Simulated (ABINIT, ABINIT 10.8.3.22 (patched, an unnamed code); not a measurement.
## BeSe (F-43m): G0W0 on several meshes in ABINIT

Aim: the GW shift of BeSe (F-43m) against the k mesh.

Calculated with ABINIT 10.8.3.22 (patched build); PBE and many-body steps on it, plane waves.

The database entry behind the starting cell differs from later determinations by our own check (about 1.3 % short), so it need not match the best structure at ambient conditions.

### 1. The structure

The structure is cubic, space group F-43m (No. 216). Conventional cell: a = 5.070 Å, b = 5.070 Å, c = 5.070 Å, α = 90.00°, β = 90.00°, γ = 90.00°. Nearest to Be lie 4 Se at 2.20 Å. Nearest to Se lie 4 Be at 2.20 Å. Farther neighbours and most contacts between anions are not listed.

The cell and positions come from the Crystallography Open Database and are kept as given unless a step says otherwise.

### 2. Empty states on the mesh, 4×4×4 mesh, 91 bands

This step: ABINIT 10.8.3.22 (patched build); DFT, PBE, plane waves, norm-conserving pseudopotentials.

The sums over transitions need many empty states on a uniform mesh; this step solves for them.

run.abi reads:

```
acell 3*1.0 Angstrom
rprim 
  0.000000000000 2.535000000000 2.535000000000
  2.535000000000 -0.000000000000 2.535000000000
  2.535000000000 2.535000000000 -0.000000000000
ntypat 2
znucl 4 34
natom 2
typat 1 2
xred 
  0.000000000000 0.000000000000 0.000000000000
  0.250000000000 0.250000000000 0.250000000000
pp_dirpath "pseudos"
pseudos "Be.upf, Se.upf"
ecut 39
ngkpt 4 4 4
nshiftk 1
shiftk 0 0 0
kptopt 1
chksymbreak 0
iscf -2
irdden 1
istwfk *1
nband 91
nbdbuf 8
tolwfr 1e-09
nstep 60
prtvol 0
indata_prefix "in"
outdata_prefix "out"
tmpdata_prefix "tmp"
```

Started as:

```console
$ abinit run.abi > log
```

Numbers of over 12 decimals in the logs are rounded to 6 here.

The log of the run:

```text
.Version 10.8.3.22 of ABINIT. v10.8.2 released Aug 2026.

 Symmetries : space group F-4 3 m (#216); Bravais cF (face-center cubic)
[... echo of the input left out ...]
== DATASET  1 ==================================================================
-   mpi_nproc: 1, omp_nthreads: -1 (-1 if OMP is not activated)

--- !DatasetInfo
iteration_state: {dtset: 1, }
dimensions: {natom: 2, nkpt: 8, mband: 91, nsppol: 1, nspinor: 1, nspden: 1, mpw: 2637, }
cutoff_energies: {ecut:  39.0, pawecutdg:  -1.0, }
[...]
3.40778    3.40778    3.43619    3.43619    3.43619    3.61448    3.61448    3.61765
   3.61765    3.61765    3.70967    3.70967    3.70967    3.82216    3.82365    3.82843
   3.82917    3.83013    3.84854
 prteigrs : prtvol=0 or 1, do not print more k-points.

== END DATASET(S) ==============================================================
================================================================================

 -outvars: echo values of variables after computation  --------
            nband          91
             nkpt           8
          spgroup         216
 [... the other variables as echoed above ...]

 Calculation completed.
```

Wall time 43 s (1 MPI rank of Intel Xeon Platinum 8375C at 2.90GHz (Ice Lake), shared host); peak memory 0.09 GiB.

Numbers from this step:

```
gap                                                           : 2.536 eV
k of the valence top                                          : 0, 0, 0
k of the conduction bottom                                    : 0.5, 0.5, 0
least direct gap                                              : 4.698 eV
k points computed                                             : 8
lowest point of the top converged band, above the valence top : 89.3829 eV
```

On this mesh the gap is 2.536 eV.

The density comes from a self-consistent run that is not shown.

### 3. Screening, 4×4×4 mesh, 40 bands, screening to 114.3 eV

The RPA dielectric matrix is built and inverted for each q.

This step: RPA screening on PBE, plane waves, norm-conserving pseudopotentials.

run.abi: that of step 2 with these lines changed.

```diff
@@ -20,10 +20,11 @@
 chksymbreak 0
-iscf -2
-irdden 1
 istwfk *1
-nband 91
-nbdbuf 8
-tolwfr 1e-09
-nstep 60
-prtvol 0
+occopt 1
+irdwfk 1
+optdriver 3
+nband 40
+ecuteps 4.2
+inclvkb 2
+awtr 1
+symchi 1
 indata_prefix "in"
```

Started as:

```console
$ abinit run.abi > log
```

The log of the run:

```text
.Version 10.8.3.22 of ABINIT. v10.8.2 released Aug 2026.

 Symmetries : space group F-4 3 m (#216); Bravais cF (face-center cubic)
[... echo of the input left out ...]
== DATASET  1 ==================================================================
-   mpi_nproc: 1, omp_nthreads: -1 (-1 if OMP is not activated)

--- !DatasetInfo
iteration_state: {dtset: 1, }
dimensions: {natom: 2, nkpt: 8, mband: 40, nsppol: 1, nspinor: 1, nspden: 1, mpw: 2637, }
cutoff_energies: {ecut:  39.0, pawecutdg:  -1.0, }
electrons: {nelect:   2.00000000E+01, charge:   0.00000000E+00, occopt:   1.00000000E+00, tsmear:   1.00000000E-02, }

 SCREENING: Calculation of the susceptibility and dielectric matrices

 Based on a program developped by R.W. Godby, V. Olevano, G. Onida, and L. Reining.
 Incorporated in ABINIT by V. Olevano, G.-M. Rignanese, and M. Torrent.
.Using double precision arithmetic ; gwpc =  8

[... cell and pseudopotentials left out ...]
--------------------------------------------------------------------------------

 ==== K-mesh for the wavefunctions ====
 Number of points in the irreducible wedge :     8
[... list of points left out ...]
 Together with 24 symmetry operations and time-reversal symmetry
 yields    64 points in the full Brillouin Zone.

 ==== Q-mesh for the screening function ====
 Number of points in the irreducible wedge :     8
[... list of points left out ...]
 Together with 24 symmetry operations and time-reversal symmetry
 yields    64 points in the full Brillouin Zone.

 setmesh: FFT mesh size selected  =    25x   25x   25
          total number of points  =        15625

 vcoul_init : cutoff-mode = AUXILIARY_FUNCTION
 q-points for optical limit:   1
     1)      0.000010    0.000020    0.000030

- screening: taking advantage of time-reversal symmetry
- Maximum band index for partially occupied states nbvw = 10
- Remaining bands to be divided among processors   nbcw = 30
- Number of bands treated by each node ~30

 Number of electrons calculated from density =   20.0000; Expected =   20.0000
 average of density, n =  0.090964
 r_s =    1.3794
 omega_plasma =   29.0931 [eV]

 calculating chi0 at frequencies [eV] :
  1    0.000000E+00    0.000000E+00
  2    0.000000E+00    2.909312E+01

--------------------------------------------------------------------------------
  q-point number  1        q = ( 0.000000, 0.000000, 0.000000) [r.l.u.]
--------------------------------------------------------------------------------
[... chi0 elements left out ...]
 For q-point:  0.000010 0.000020 0.000030
  dielectric constant =   6.8958
  dielectric constant without local fields =   7.8753

  Average fulfillment of the sum rule on Im[epsilon] for q-point    1 :     40.19  [%]
[... wings left out ...]
  q-point number  2        q = ( 0.250000, 0.000000, 0.000000) [r.l.u.]
--------------------------------------------------------------------------------
[... chi0 elements left out ...]
  Average fulfillment of the sum rule on Im[epsilon] for q-point    2 :     51.61  [%]

 [... 6 further q-points ...]
```

The job ended after 12 s (1 MPI rank; peak memory 0.16 GiB).

Numbers from this step:

```yaml
eps_infinity_with_local_fields_on_this_mesh_along_the_program_s_q_direction: 6.896
the_same_without_local_fields: 7.875
plasma_frequency: 29.09 eV
plane_waves_in_the_screening_matrix: 89
```

Local fields lower ε∞ by 12 %. On a Γ-centred mesh this coarse the value itself is usually too large, while a short band sum pulls it down.

### 4. 4×4×4

The self-energy is evaluated for the states that the input lists, and the levels follow from it, in one-shot runs by the linearised quasiparticle equation.

This step: G0W0 on PBE, plane waves, norm-conserving pseudopotentials.

run.abi: that of step 3 with these lines changed.

```diff
@@ -23,8 +23,17 @@
 irdwfk 1
-optdriver 3
+optdriver 4
 nband 40
+gwcalctyp 0
+ecutsigx 39
+symsigma 1
+nkptgw 2
+kptgw 
+  0.0000000000 0.0000000000 0.0000000000
+  0.5000000000 0.5000000000 0.0000000000
+bdgw 
+  8 14
+  9 12
 ecuteps 4.2
-inclvkb 2
-awtr 1
-symchi 1
+irdscr 1
+ppmodel 1
 indata_prefix "in"
```

Started as:

```console
$ abinit run.abi > log
```

The log of the run:

```text
.Version 10.8.3.22 of ABINIT. v10.8.2 released Aug 2026.

 Symmetries : space group F-4 3 m (#216); Bravais cF (face-center cubic)
[... echo of the input left out ...]
== DATASET  1 ==================================================================
-   mpi_nproc: 1, omp_nthreads: -1 (-1 if OMP is not activated)

--- !DatasetInfo
iteration_state: {dtset: 1, }
dimensions: {natom: 2, nkpt: 8, mband: 40, nsppol: 1, nspinor: 1, nspden: 1, mpw: 2637, }
cutoff_energies: {ecut:  39.0, pawecutdg:  -1.0, }
electrons: {nelect:   2.00000000E+01, charge:   0.00000000E+00, occopt:   1.00000000E+00, tsmear:   1.00000000E-02, }

 SIGMA: Calculation of the GW corrections

 Based on a program developped by R.W. Godby, V. Olevano, G. Onida, and L. Reining.
 Incorporated in ABINIT by V. Olevano, G.-M. Rignanese, and M. Torrent.
.Using double precision arithmetic ; gwpc =  8

[... cell and pseudopotentials left out ...]
--------------------------------------------------------------------------------

 ==== K-mesh for the wavefunctions ====
 Number of points in the irreducible wedge :     8
[... list of points left out ...]
 Together with 24 symmetry operations and time-reversal symmetry
 yields    64 points in the full Brillouin Zone.

 ==== Q-mesh for screening function ====
 Number of points in the irreducible wedge :     8
[... list of points left out ...]
 Together with 24 symmetry operations and time-reversal symmetry
 yields    64 points in the full Brillouin Zone.

 vcoul_init : cutoff-mode = AUXILIARY_FUNCTION
 q-points for optical limit:   1
     1)      0.000010    0.000020    0.000030
 setmesh: FFT mesh size selected  =    40x   40x   40
          total number of points  =        64000

 Number of electrons calculated from density =   20.0000; Expected =   20.0000
 average of density, n =  0.090964
 r_s =    1.3794
 omega_plasma =   29.0931 [eV]

 === KS Band Gaps ===
  >>>> For spin  1
   Minimum direct gap =   4.6980 [eV], located at k-point      :   0.0000  0.0000  0.0000
   Fundamental gap    =   2.5364 [eV], Top of valence bands at :   0.0000  0.0000  0.0000
                                       Bottom of conduction at :   0.5000  0.5000  0.0000
 SIGMA fundamental parameters:
 PLASMON POLE MODEL  1
 number of plane-waves for SigmaX                 2637
 number of plane-waves for SigmaC and W             89
 number of plane-waves for wavefunctions          2637
 number of bands                                    40
 number of independent spin polarizations            1
 number of spinorial components                      1
 number of k-points in IBZ                           8
 number of q-points in IBZ                           8
 number of symmetry operations                      24
 number of k-points in BZ                           64
 number of q-points in BZ                           64
 number of frequencies for dSigma/dE                 9
 frequency step for dSigma/dE [eV]                0.25
 number of omega for Sigma on real axis              0
 max omega for Sigma on real axis  [eV]           0.00
 zcut for avoiding poles [eV]                     0.10

 EPSILON^-1 parameters (SCR file):
 dimension of the eps^-1 matrix on file             89
 dimension of the eps^-1 matrix used                89
 number of plane-waves for wavefunctions          2637
 number of bands                                    40
 number of q-points in IBZ                           8
 number of frequencies                               2
 number of real frequencies                          1
 number of imag frequencies                          1

 matrix elements of self-energy operator (all in [eV])

 Perturbative Calculation

--- !SelfEnergy_ee
iteration_state: {dtset: 1, }
kpoint     : [   0.000,    0.000,    0.000, ]
spin       : 1
KS_gap     :    4.698
QP_gap     :    6.422
Delta_QP_KS:    1.724
data: !SigmaeeData |
     Band     E0 <VxcDFT>   SigX SigC(E0)      Z dSigC/dE  Sig(E)    E-E0       E
        8   4.095 -14.348 -18.023   2.201   0.813  -0.230 -15.546  -1.199   2.896
        9   4.095 -14.348 -18.023   2.201   0.813  -0.230 -15.546  -1.199   2.896
       10   4.095 -14.348 -18.023   2.201   0.813  -0.230 -15.546  -1.199   2.896
       11   8.793 -12.390  -7.761  -3.988   0.820  -0.219 -11.864   0.526   9.318
       12   9.119 -10.924  -5.780  -3.957   0.817  -0.224  -9.954   0.969  10.088
       13   9.119 -10.924  -5.780  -3.957   0.817  -0.224  -9.954   0.969  10.088
       14   9.119 -10.924  -5.780  -3.957   0.817  -0.224  -9.954   0.969  10.088

--- !SelfEnergy_ee
iteration_state: {dtset: 1, }
kpoint     : [   0.500,    0.500,    0.000, ]
spin       : 1
KS_gap     :    5.347
QP_gap     :    7.062
Delta_QP_KS:    1.715
data: !SigmaeeData |
     Band     E0 <VxcDFT>   SigX SigC(E0)      Z dSigC/dE  Sig(E)    E-E0       E
        9   1.285 -12.815 -17.053   2.689   0.799  -0.251 -14.053  -1.238   0.047
       10   1.285 -12.815 -17.053   2.689   0.799  -0.251 -14.053  -1.238   0.047
       11   6.631  -9.438  -5.262  -3.601   0.829  -0.206  -8.961   0.477   7.108
       12   8.295 -10.266  -5.601  -3.736   0.824  -0.213  -9.500   0.766   9.061

== END DATASET(S) ==============================================================
================================================================================

 -outvars: echo values of variables after computation  --------
           etotal      0.0000000000E+00
            nband          40
             nkpt           8
          spgroup         216
 [... the other variables as echoed above ...]

 Calculation completed.
```

It took 4.7 s on 1 MPI rank; peak memory 0.19 GiB.

This step gave:

```
G0W0 gap on the points computed              : 4.212 eV
starting gap on the mesh                     : 2.536 eV
k of the valence top                         : 0, 0, 0
k of the conduction bottom                   : 0.5, 0.5, 0
Z at the valence top                         : 0.813
Z at the conduction bottom                   : 0.829
least direct G0W0 gap on the computed points : 6.422 eV
```

The gap on the mesh goes from 2.54 eV to 4.21 eV, a correction of +1.68 eV.

### 5. Empty states on the mesh, 6×6×6 mesh, 44 bands

This step: DFT, PBE, plane waves, norm-conserving pseudopotentials.

run.abi: that of step 4 with these lines changed.

```diff
@@ -15,3 +15,3 @@
 ecut 39
-ngkpt 4 4 4
+ngkpt 6 6 6
 nshiftk 1
@@ -20,20 +20,10 @@
 chksymbreak 0
+iscf -2
+irdden 1
 istwfk *1
-occopt 1
-irdwfk 1
-optdriver 4
-nband 40
-gwcalctyp 0
-ecutsigx 39
-symsigma 1
-nkptgw 2
-kptgw 
-  0.0000000000 0.0000000000 0.0000000000
-  0.5000000000 0.5000000000 0.0000000000
-bdgw 
-  8 14
-  9 12
-ecuteps 4.2
-irdscr 1
-ppmodel 1
+nband 44
+nbdbuf 4
+tolwfr 1e-09
+nstep 60
+prtvol 0
 indata_prefix "in"
```

Started as:

```console
$ abinit run.abi > log
```

The log of the run:

```text
.Version 10.8.3.22 of ABINIT. v10.8.2 released Aug 2026.

 Symmetries : space group F-4 3 m (#216); Bravais cF (face-center cubic)
[... echo of the input left out ...]
== DATASET  1 ==================================================================
-   mpi_nproc: 1, omp_nthreads: -1 (-1 if OMP is not activated)

--- !DatasetInfo
iteration_state: {dtset: 1, }
dimensions: {natom: 2, nkpt: 16, mband: 44, nsppol: 1, nspinor: 1, nspden: 1, mpw: 2637, }
cutoff_energies: {ecut:  39.0, pawecutdg:  -1.0, }
[...]
1.37494    1.37494    1.37494    1.43915    1.43915    1.44220    1.44220    1.44220
   1.80450    1.84153    1.84153    1.84153    1.97036    1.97036    1.97036    2.01166
   2.01166    2.03946    2.03946    2.03947
 prteigrs : prtvol=0 or 1, do not print more k-points.

== END DATASET(S) ==============================================================
================================================================================

 -outvars: echo values of variables after computation  --------
            nband          44
             nkpt          16
          spgroup         216
 [... the other variables as echoed above ...]

 Calculation completed.
```

It took 43 s on 1 MPI rank; peak memory 0.08 GiB.

Numbers from this step:

```
gap                                                           : 2.536 eV
k of the valence top                                          : 0, 0, 0
k of the conduction bottom                                    : 0.5, 0.5, 0
least direct gap                                              : 4.698 eV
k points computed                                             : 16
lowest point of the top converged band, above the valence top : 44.79 eV
```

On this mesh the gap is 2.536 eV.

### 6. Screening, 6×6×6 mesh, 40 bands, screening to 114.3 eV

This step: RPA screening on PBE, plane waves, norm-conserving pseudopotentials.

run.abi: that of step 5 with these lines changed.

```diff
@@ -20,10 +20,11 @@
 chksymbreak 0
-iscf -2
-irdden 1
 istwfk *1
-nband 44
-nbdbuf 4
-tolwfr 1e-09
-nstep 60
-prtvol 0
+occopt 1
+irdwfk 1
+optdriver 3
+nband 40
+ecuteps 4.2
+inclvkb 2
+awtr 1
+symchi 1
 indata_prefix "in"
```

Started as:

```console
$ abinit run.abi > log
```

The log of the run:

```text
.Version 10.8.3.22 of ABINIT. v10.8.2 released Aug 2026.

 Symmetries : space group F-4 3 m (#216); Bravais cF (face-center cubic)
[... echo of the input left out ...]
== DATASET  1 ==================================================================
-   mpi_nproc: 1, omp_nthreads: -1 (-1 if OMP is not activated)

--- !DatasetInfo
iteration_state: {dtset: 1, }
dimensions: {natom: 2, nkpt: 16, mband: 40, nsppol: 1, nspinor: 1, nspden: 1, mpw: 2637, }
cutoff_energies: {ecut:  39.0, pawecutdg:  -1.0, }
electrons: {nelect:   2.00000000E+01, charge:   0.00000000E+00, occopt:   1.00000000E+00, tsmear:   1.00000000E-02, }

 SCREENING: Calculation of the susceptibility and dielectric matrices

 Based on a program developped by R.W. Godby, V. Olevano, G. Onida, and L. Reining.
 Incorporated in ABINIT by V. Olevano, G.-M. Rignanese, and M. Torrent.
.Using double precision arithmetic ; gwpc =  8

[... cell and pseudopotentials left out ...]
--------------------------------------------------------------------------------

 ==== K-mesh for the wavefunctions ====
 Number of points in the irreducible wedge :    16
[... list of points left out ...]
 Together with 24 symmetry operations and time-reversal symmetry
 yields   216 points in the full Brillouin Zone.

 ==== Q-mesh for the screening function ====
 Number of points in the irreducible wedge :    16
[... list of points left out ...]
 Together with 24 symmetry operations and time-reversal symmetry
 yields   216 points in the full Brillouin Zone.

 setmesh: FFT mesh size selected  =    25x   25x   25
          total number of points  =        15625

 vcoul_init : cutoff-mode = AUXILIARY_FUNCTION
 q-points for optical limit:   1
     1)      0.000010    0.000020    0.000030

- screening: taking advantage of time-reversal symmetry
- Maximum band index for partially occupied states nbvw = 10
- Remaining bands to be divided among processors   nbcw = 30
- Number of bands treated by each node ~30

 Number of electrons calculated from density =   20.0000; Expected =   20.0000
 average of density, n =  0.090964
 r_s =    1.3794
 omega_plasma =   29.0931 [eV]

 calculating chi0 at frequencies [eV] :
  1    0.000000E+00    0.000000E+00
  2    0.000000E+00    2.909312E+01

--------------------------------------------------------------------------------
  q-point number  1        q = ( 0.000000, 0.000000, 0.000000) [r.l.u.]
--------------------------------------------------------------------------------
[... chi0 elements left out ...]
 For q-point:  0.000010 0.000020 0.000030
  dielectric constant =   5.8546
  dielectric constant without local fields =   6.7280

  Average fulfillment of the sum rule on Im[epsilon] for q-point    1 :     40.28  [%]
[... wings left out ...]
  q-point number  2        q = ( 0.166667, 0.000000, 0.000000) [r.l.u.]
--------------------------------------------------------------------------------
[... chi0 elements left out ...]
  Average fulfillment of the sum rule on Im[epsilon] for q-point    2 :     54.27  [%]

 [... 14 further q-points ...]
```

The job ended after 93 s (1 MPI rank; peak memory 0.26 GiB).

Numbers from this step:

| Item | Value |
| --- | --- |
| ε∞ with local fields, on this mesh, along the program's q direction | 5.855 |
| the same without local fields | 6.728 |
| plasma frequency | 29.09 eV |
| plane waves in the screening matrix | 89 |

(Continued in part 2 of 2.)

[Paths, hosts, dates, memory and timing lines, banners, echoed tables and standing remarks are left out of the program output.]

[Logs are printed without paths, hosts, clocks, repeated set-up lines and the standing remarks that a program may print on its own settings, such as how far it seeks lower states.]

[Runs of the session that timed out or met a known fault of the program may be left out.]

[Hosts, paths, dates, database ids (printed as entryN), source tags and the programs' standing remarks are cut or masked in the printed files.]

[G0W0 gaps are taken among the corrected bands and points alone; a level outside them can change the order at an edge.]

[Where the unnamed code stands beside ABINIT at settings called matched, ABINIT's density can come from a denser mesh and the files from another edition; pairs whose starting gaps differed by over 0.03 eV were left out, so agreement reads better than it is.]
